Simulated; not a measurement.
Entries from a set of simulations; values are calculated unless marked as measured.

**Lattice dynamics of Ca3SbN (Pm-3m)**

Symmetry: Pm-3m, No. 221, cubic system. The conventional cell has a = 5.673 Å, b = 5.673 Å, c = 5.673 Å, α = 90.00°, β = 90.00°, γ = 90.00°. Nearest to Ca lie 2 Sb at 2.84 Å. Nearest to Sb lie 6 Ca at 2.84 Å. N has 12 Ca at 4.01 Å nearest. Farther neighbours and most contacts between anions are not listed.

```
Ca Sb N
1.0
     5.67322    0.00000    0.00000
     0.00000    5.67322    0.00000
     0.00000    0.00000    5.67322
Ca Sb N
3 1 1
Direct
  0.00000 0.50000 0.50000
  0.50000 0.00000 0.50000
  0.50000 0.50000 0.00000
  0.50000 0.50000 0.50000
  0.00000 0.00000 0.00000
```

```
method                                                  : DFT PBEsol, scalar-relativistic, plane waves, PAW; PAW set soft_1
program                                                 : unnamed code
settings of one run                                     : cutoff 420 eV, 6×6×6 k-mesh, 2×2×2 q-mesh, Methfessel-Paxton occupations, smearing width 0.2 eV, PAW set soft 1
cost                                                    : 5 runs, 5.6 min in all on 4 threads of Arm Neoverse V1, shared host (the runs of this entry)
notes                                                   : The program’s warnings: eigensolver not converged, phonon interpolation lacks dipole term and unresolved pair at count. With no gap, or one that is small against the smearing, the frequencies hang on the k mesh and the smearing, most of all near Kohn anomalies. Spin-orbit coupling is left out, which can matter for the heavy elements here. The PAW files were made for PBE and serve the other functionals too. A phonon run warned that its eigensolver left some bands unconverged in a pass. These are harmonic frequencies at zero temperature: anharmonic shifts, linewidths and thermal expansion are left out.
space group after relaxation (within 0.01 Å)            : Pm-3m
volume per atom                                         : 36.5 Å³
electronic character                                    : no gap on this mesh
highest optical mode at the zone centre (no LO-TO term) : 312 cm⁻¹
lowest optical zone-centre mode                         : -195 cm⁻¹
lowest mode on the q mesh (acoustic modes at Γ apart)   : -195 cm⁻¹
highest frequency on the path or at a solved wavevector : 322 cm⁻¹
imaginary modes on the 2×2×2 q mesh                     : yes
```

Modes are clearly imaginary (beyond 10i cm⁻¹) at 4 of the 4 irreducible wavevectors, most at Γ (195.0i cm⁻¹), so this structure is not a minimum of the energy. The optical modes at Γ span -195 to 312 cm⁻¹ (negative means imaginary).

[Logs are printed without paths, hosts, clocks, repeated set-up lines and the standing remarks that a program may print on its own settings, such as how far it seeks lower states.]

[Hosts, paths, dates, database ids (printed as entryN), source tags and the programs' standing remarks are cut or masked in the printed files.]
